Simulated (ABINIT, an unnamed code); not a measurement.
# Converging GW for RbCl (Fm-3m) in ABINIT

Wanted: a converged G0W0 gap of RbCl (Fm-3m), or an estimate of the limit.

Method: LDA and many-body steps on it, plane waves, in ABINIT 10.8.3.

The database entry behind the starting cell differs from later determinations by our own check (about 0.5 % short), so it need not match the best structure at ambient conditions.

### 1. The structure

It takes space group Fm-3m (No. 225, cubic). The conventional cell has a = 6.548 Å, b = 6.548 Å, c = 6.548 Å, α = 90.00°, β = 90.00°, γ = 90.00°. Rb has 6 Cl at 3.27 Å nearest. Nearest to Cl lie 6 Rb at 3.27 Å. Farther neighbours and most contacts between anions are not listed.

The cell and positions come from the Crystallography Open Database and are kept as given unless a step says otherwise.

### 2. Empty states on the mesh, 4×4×4 mesh, 338 bands

This step: ABINIT 10.8.3; DFT, LDA, plane waves, norm-conserving pseudopotentials.

The sums over transitions need many empty states on a uniform mesh; this step solves for them.

run.abi

```
acell 3*1.0 Angstrom
rprim 
  -0.000000000000 3.274000000000 3.274000000000
  3.274000000000 0.000000000000 3.274000000000
  3.274000000000 3.274000000000 -0.000000000000
ntypat 2
znucl 37 17
natom 2
typat 1 2
xred 
  0.000000000000 0.000000000000 0.000000000000
  0.500000000000 0.500000000000 0.500000000000
pp_dirpath "pseudos"
pseudos "Rb.upf, Cl.upf"
ecut 24
ngkpt 4 4 4
nshiftk 1
shiftk 0 0 0
kptopt 1
chksymbreak 0
irdden 1
istwfk *1
nband 338
prtvol 0
optdriver 6
gwr_task "HDIAGO"
paral_kgb 0
occopt 1
indata_prefix "in"
outdata_prefix "out"
tmpdata_prefix "tmp"
```

Started as:

```
OMP_NUM_THREADS=1 mpirun -n 4 abinit run.abi > log
```

What it wrote:

```text
.Version 10.8.3 of ABINIT. v10.8.2 released Aug 2026.

 Symmetries : space group Fm -3 m (#225); Bravais cF (face-center cubic)
[... echo of the input left out ...]
== DATASET  1 ==================================================================
-   mpi_nproc: 4, omp_nthreads: 1 (-1 if OMP is not activated)

--- !DatasetInfo
iteration_state: {dtset: 1, }
dimensions: {natom: 2, nkpt: 8, mband: 338, nsppol: 1, nspinor: 1, nspden: 1, mpw: 2698, }
cutoff_energies: {ecut:  24.0, pawecutdg:  -1.0, }
[...]
Direct band gap semiconductor
 Fundamental gap:     4.595 (eV)
   VBM:    -1.612 (eV) at k: [ 0.0000E+00,  0.0000E+00,  0.0000E+00]
   CBM:     2.983 (eV) at k: [ 0.0000E+00,  0.0000E+00,  0.0000E+00]
 Direct gap:         4.595 (eV) at k: [ 0.0000E+00,  0.0000E+00,  0.0000E+00]

== END DATASET(S) ==============================================================
================================================================================

 -outvars: echo values of variables after computation  --------
           etotal      0.0000000000E+00
            nband         338
             nkpt           8
          spgroup         225
 [... the other variables as echoed above ...]

 Calculation completed.
```

Run time: 27 s. Hardware: 4 MPI ranks of Arm Neoverse V2, shared host; peak memory 1.8 GiB.

This step gave:

```yaml
gap: 4.595 eV
k_of_the_valence_top: 0, 0, 0
k_of_the_conduction_bottom: 0, 0, 0
least_direct_gap: 4.595 eV
k_points_computed: 8
lowest_point_of_the_top_converged_band_above_the_valence_top: 151.1280 eV
```

On this mesh the gap is 4.595 eV.

The density comes from a self-consistent run that is not shown.

### 3. Screening, 4×4×4 mesh, 48 bands, screening to 76.2 eV

The RPA dielectric matrix is built and inverted for each q.

This step: RPA screening on LDA, plane waves, norm-conserving pseudopotentials.

run.abi: that of step 2 with these lines changed.

```diff
@@ -20,10 +20,11 @@
 chksymbreak 0
-irdden 1
 istwfk *1
-nband 338
-prtvol 0
-optdriver 6
-gwr_task "HDIAGO"
-paral_kgb 0
 occopt 1
+irdwfk 1
+optdriver 3
+nband 48
+ecuteps 2.8
+inclvkb 2
+awtr 1
+symchi 1
 indata_prefix "in"
```

What it wrote:

```text
.Version 10.8.3 of ABINIT. v10.8.2 released Aug 2026.

 Symmetries : space group Fm -3 m (#225); Bravais cF (face-center cubic)
[... echo of the input left out ...]
== DATASET  1 ==================================================================
-   mpi_nproc: 4, omp_nthreads: 1 (-1 if OMP is not activated)

--- !DatasetInfo
iteration_state: {dtset: 1, }
dimensions: {natom: 2, nkpt: 8, mband: 48, nsppol: 1, nspinor: 1, nspden: 1, mpw: 2698, }
cutoff_energies: {ecut:  24.0, pawecutdg:  -1.0, }
electrons: {nelect:   1.60000000E+01, charge:   0.00000000E+00, occopt:   1.00000000E+00, tsmear:   1.00000000E-02, }

 SCREENING: Calculation of the susceptibility and dielectric matrices

 Based on a program developped by R.W. Godby, V. Olevano, G. Onida, and L. Reining.
 Incorporated in ABINIT by V. Olevano, G.-M. Rignanese, and M. Torrent.
.Using double precision arithmetic ; gwpc =  8

[... cell and pseudopotentials left out ...]
--------------------------------------------------------------------------------

 ==== K-mesh for the wavefunctions ====
 Number of points in the irreducible wedge :     8
[... list of points left out ...]
 Together with 48 symmetry operations and time-reversal symmetry
 yields    64 points in the full Brillouin Zone.

 ==== Q-mesh for the screening function ====
 Number of points in the irreducible wedge :     8
[... list of points left out ...]
 Together with 48 symmetry operations and time-reversal symmetry
 yields    64 points in the full Brillouin Zone.

 setmesh: FFT mesh size selected  =    25x   25x   25
          total number of points  =        15625

 vcoul_init : cutoff-mode = AUXILIARY_FUNCTION
 q-points for optical limit:   1
     1)      0.000010    0.000020    0.000030

- screening: taking advantage of time-reversal symmetry
- Maximum band index for partially occupied states nbvw = 8
- Remaining bands to be divided among processors   nbcw = 40
- Number of bands treated by each node ~10

 Number of electrons calculated from density =   16.0000; Expected =   16.0000
 average of density, n =  0.033780
 r_s =    1.9190
 omega_plasma =   17.7290 [eV]

 calculating chi0 at frequencies [eV] :
  1    0.000000E+00    0.000000E+00
  2    0.000000E+00    1.772900E+01

--------------------------------------------------------------------------------
  q-point number  1        q = ( 0.000000, 0.000000, 0.000000) [r.l.u.]
--------------------------------------------------------------------------------
[... chi0 elements left out ...]
 For q-point:  0.000010 0.000020 0.000030
  dielectric constant =   2.3096
  dielectric constant without local fields =   2.7329

  Average fulfillment of the sum rule on Im[epsilon] for q-point    1 :     59.43  [%]
[... wings left out ...]
  q-point number  2        q = ( 0.250000, 0.000000, 0.000000) [r.l.u.]
--------------------------------------------------------------------------------
[... chi0 elements left out ...]
  Average fulfillment of the sum rule on Im[epsilon] for q-point    2 :     77.54  [%]

 [... 6 further q-points ...]
```

It took 4.6 s on 4 MPI ranks; peak memory 0.48 GiB.

Numbers from this step:

```yaml
eps_infinity_with_local_fields_on_this_mesh_along_the_program_s_q_direction: 2.310
the_same_without_local_fields: 2.733
plasma_frequency: 17.73 eV
plane_waves_in_the_screening_matrix: 113
```

Local fields lower ε∞ by 15 %.

### 4. 48 bands, 76.2 eV

The self-energy is evaluated for the states that the input lists, and the levels follow from it, in one-shot runs by the linearised quasiparticle equation.

This step: G0W0 on LDA, plane waves, norm-conserving pseudopotentials.

run.abi: that of step 3 with these lines changed.

```diff
@@ -23,8 +23,15 @@
 irdwfk 1
-optdriver 3
+optdriver 4
 nband 48
+gwcalctyp 0
+ecutsigx 24
+symsigma 1
+nkptgw 1
+kptgw 
+  0.0000000000 0.0000000000 0.0000000000
+bdgw 
+  6 12
 ecuteps 2.8
-inclvkb 2
-awtr 1
-symchi 1
+irdscr 1
+ppmodel 1
 indata_prefix "in"
```

What it wrote:

```text
.Version 10.8.3 of ABINIT. v10.8.2 released Aug 2026.

 Symmetries : space group Fm -3 m (#225); Bravais cF (face-center cubic)
[... echo of the input left out ...]
== DATASET  1 ==================================================================
-   mpi_nproc: 4, omp_nthreads: 1 (-1 if OMP is not activated)

--- !DatasetInfo
iteration_state: {dtset: 1, }
dimensions: {natom: 2, nkpt: 8, mband: 48, nsppol: 1, nspinor: 1, nspden: 1, mpw: 2698, }
cutoff_energies: {ecut:  24.0, pawecutdg:  -1.0, }
electrons: {nelect:   1.60000000E+01, charge:   0.00000000E+00, occopt:   1.00000000E+00, tsmear:   1.00000000E-02, }

 SIGMA: Calculation of the GW corrections

 Based on a program developped by R.W. Godby, V. Olevano, G. Onida, and L. Reining.
 Incorporated in ABINIT by V. Olevano, G.-M. Rignanese, and M. Torrent.
.Using double precision arithmetic ; gwpc =  8

[... cell and pseudopotentials left out ...]
--------------------------------------------------------------------------------

 ==== K-mesh for the wavefunctions ====
 Number of points in the irreducible wedge :     8
[... list of points left out ...]
 Together with 48 symmetry operations and time-reversal symmetry
 yields    64 points in the full Brillouin Zone.

 ==== Q-mesh for screening function ====
 Number of points in the irreducible wedge :     8
[... list of points left out ...]
 Together with 48 symmetry operations and time-reversal symmetry
 yields    64 points in the full Brillouin Zone.

 vcoul_init : cutoff-mode = AUXILIARY_FUNCTION
 q-points for optical limit:   1
     1)      0.000010    0.000020    0.000030
 setmesh: FFT mesh size selected  =    40x   40x   40
          total number of points  =        64000

 Number of electrons calculated from density =   16.0000; Expected =   16.0000
 average of density, n =  0.033780
 r_s =    1.9190
 omega_plasma =   17.7290 [eV]

 === KS Band Gaps ===
  >>>> For spin  1
   Minimum direct gap =   4.5949 [eV], located at k-point      :   0.0000  0.0000  0.0000
   Fundamental gap    =   4.5949 [eV], Top of valence bands at :   0.0000  0.0000  0.0000
                                       Bottom of conduction at :   0.0000  0.0000  0.0000
 SIGMA fundamental parameters:
 PLASMON POLE MODEL  1
 number of plane-waves for SigmaX                 2685
 number of plane-waves for SigmaC and W            113
 number of plane-waves for wavefunctions          2685
 number of bands                                    48
 number of independent spin polarizations            1
 number of spinorial components                      1
 number of k-points in IBZ                           8
 number of q-points in IBZ                           8
 number of symmetry operations                      48
 number of k-points in BZ                           64
 number of q-points in BZ                           64
 number of frequencies for dSigma/dE                 9
 frequency step for dSigma/dE [eV]                0.25
 number of omega for Sigma on real axis              0
 max omega for Sigma on real axis  [eV]           0.00
 zcut for avoiding poles [eV]                     0.10

 EPSILON^-1 parameters (SCR file):
 dimension of the eps^-1 matrix on file            113
 dimension of the eps^-1 matrix used               113
 number of plane-waves for wavefunctions          2685
 number of bands                                    48
 number of q-points in IBZ                           8
 number of frequencies                               2
 number of real frequencies                          1
 number of imag frequencies                          1

 matrix elements of self-energy operator (all in [eV])

 Perturbative Calculation

--- !SelfEnergy_ee
iteration_state: {dtset: 1, }
kpoint     : [   0.000,    0.000,    0.000, ]
spin       : 1
KS_gap     :    4.595
QP_gap     :    7.571
Delta_QP_KS:    2.976
data: !SigmaeeData |
     Band     E0 <VxcDFT>   SigX SigC(E0)      Z dSigC/dE  Sig(E)    E-E0       E
        6  -1.612 -13.898 -18.466   2.505   0.807  -0.239 -15.564  -1.667  -3.279
        7  -1.612 -13.898 -18.466   2.505   0.807  -0.239 -15.564  -1.667  -3.279
        8  -1.612 -13.898 -18.466   2.505   0.807  -0.239 -15.564  -1.667  -3.279
        9   2.983  -7.316  -3.142  -2.673   0.873  -0.146  -6.006   1.310   4.292
       10   6.105  -8.154  -3.404  -2.596   0.871  -0.148  -6.278   1.876   7.982
       11   6.105  -8.154  -3.404  -2.596   0.871  -0.148  -6.278   1.876   7.982
       12   6.105  -8.154  -3.404  -2.596   0.871  -0.148  -6.278   1.876   7.982

== END DATASET(S) ==============================================================
================================================================================

 -outvars: echo values of variables after computation  --------
           etotal      0.0000000000E+00
            nband          48
             nkpt           8
          spgroup         225
 [... the other variables as echoed above ...]

 Calculation completed.
```

The job ended after 2.4 s (4 MPI ranks; peak memory 0.15 GiB).

Numbers from this step:

* G0W0 gap on the points computed: 7.571 eV
* starting gap on the mesh: 4.595 eV
* k of the valence top: 0, 0, 0
* k of the conduction bottom: 0, 0, 0
* Z at the valence top: 0.807
* Z at the conduction bottom: 0.873
* least direct G0W0 gap on the computed points: 7.571 eV

The gap on the mesh goes from 4.59 eV to 7.57 eV, a correction of +2.98 eV.

### 5. Screening, 4×4×4 mesh, 139 bands, screening to 141.5 eV

This step: RPA screening on LDA, plane waves, norm-conserving pseudopotentials.

run.abi: that of step 4 with these lines changed.

```diff
@@ -23,15 +23,8 @@
 irdwfk 1
-optdriver 4
-nband 48
-gwcalctyp 0
-ecutsigx 24
-symsigma 1
-nkptgw 1
-kptgw 
-  0.0000000000 0.0000000000 0.0000000000
-bdgw 
-  6 12
-ecuteps 2.8
-irdscr 1
-ppmodel 1
+optdriver 3
+nband 139
+ecuteps 5.2
+inclvkb 2
+awtr 1
+symchi 1
 indata_prefix "in"
```

What it wrote:

```text
.Version 10.8.3 of ABINIT. v10.8.2 released Aug 2026.

 Symmetries : space group Fm -3 m (#225); Bravais cF (face-center cubic)
[... echo of the input left out ...]
== DATASET  1 ==================================================================
-   mpi_nproc: 4, omp_nthreads: 1 (-1 if OMP is not activated)

--- !DatasetInfo
iteration_state: {dtset: 1, }
dimensions: {natom: 2, nkpt: 8, mband: 139, nsppol: 1, nspinor: 1, nspden: 1, mpw: 2698, }
cutoff_energies: {ecut:  24.0, pawecutdg:  -1.0, }
electrons: {nelect:   1.60000000E+01, charge:   0.00000000E+00, occopt:   1.00000000E+00, tsmear:   1.00000000E-02, }

 SCREENING: Calculation of the susceptibility and dielectric matrices

 Based on a program developped by R.W. Godby, V. Olevano, G. Onida, and L. Reining.
 Incorporated in ABINIT by V. Olevano, G.-M. Rignanese, and M. Torrent.
.Using double precision arithmetic ; gwpc =  8

[... cell and pseudopotentials left out ...]
--------------------------------------------------------------------------------

 ==== K-mesh for the wavefunctions ====
 Number of points in the irreducible wedge :     8
[... list of points left out ...]
 Together with 48 symmetry operations and time-reversal symmetry
 yields    64 points in the full Brillouin Zone.

 ==== Q-mesh for the screening function ====
 Number of points in the irreducible wedge :     8
[... list of points left out ...]
 Together with 48 symmetry operations and time-reversal symmetry
 yields    64 points in the full Brillouin Zone.

 setmesh: FFT mesh size selected  =    30x   30x   30
          total number of points  =        27000

 vcoul_init : cutoff-mode = AUXILIARY_FUNCTION
 q-points for optical limit:   1
     1)      0.000010    0.000020    0.000030

- screening: taking advantage of time-reversal symmetry
- Maximum band index for partially occupied states nbvw = 8
- Remaining bands to be divided among processors   nbcw = 131
- Number of bands treated by each node ~32

 Number of electrons calculated from density =   16.0000; Expected =   16.0000
 average of density, n =  0.033780
 r_s =    1.9190
 omega_plasma =   17.7290 [eV]

 calculating chi0 at frequencies [eV] :
  1    0.000000E+00    0.000000E+00
  2    0.000000E+00    1.772900E+01

--------------------------------------------------------------------------------
  q-point number  1        q = ( 0.000000, 0.000000, 0.000000) [r.l.u.]
--------------------------------------------------------------------------------
[... chi0 elements left out ...]
 For q-point:  0.000010 0.000020 0.000030
  dielectric constant =   2.3102
  dielectric constant without local fields =   2.7363

  Average fulfillment of the sum rule on Im[epsilon] for q-point    1 :     82.02  [%]
[... wings left out ...]
  q-point number  2        q = ( 0.250000, 0.000000, 0.000000) [r.l.u.]
--------------------------------------------------------------------------------
[... chi0 elements left out ...]
  Average fulfillment of the sum rule on Im[epsilon] for q-point    2 :     88.22  [%]

 [... 6 further q-points ...]
```

Elapsed: 24 s, on 4 MPI ranks; peak memory 0.95 GiB.

This step gave:

```
ε∞ with local fields, on this mesh, along the program's q direction : 2.310
the same without local fields                                       : 2.736
plasma frequency                                                    : 17.73 eV
plane waves in the screening matrix                                 : 283
```

(Part 1 of 2 ends here.)

[Paths, hosts, dates, memory and timing lines, banners, echoed tables and standing remarks are left out of the program output.]

[Logs are printed without paths, hosts, clocks, repeated set-up lines and the standing remarks that a program may print on its own settings, such as how far it seeks lower states.]

[Runs of the session that timed out or met a known fault of the program may be left out.]

[Hosts, paths, dates, database ids (printed as entryN), source tags and the programs' standing remarks are cut or masked in the printed files.]

[G0W0 gaps are taken among the corrected bands and points alone; a level outside them can change the order at an edge.]

[Where the unnamed code stands beside ABINIT at settings called matched, ABINIT's density can come from a denser mesh and the files from another edition; pairs whose starting gaps differed by over 0.03 eV were left out, so agreement reads better than it is.]
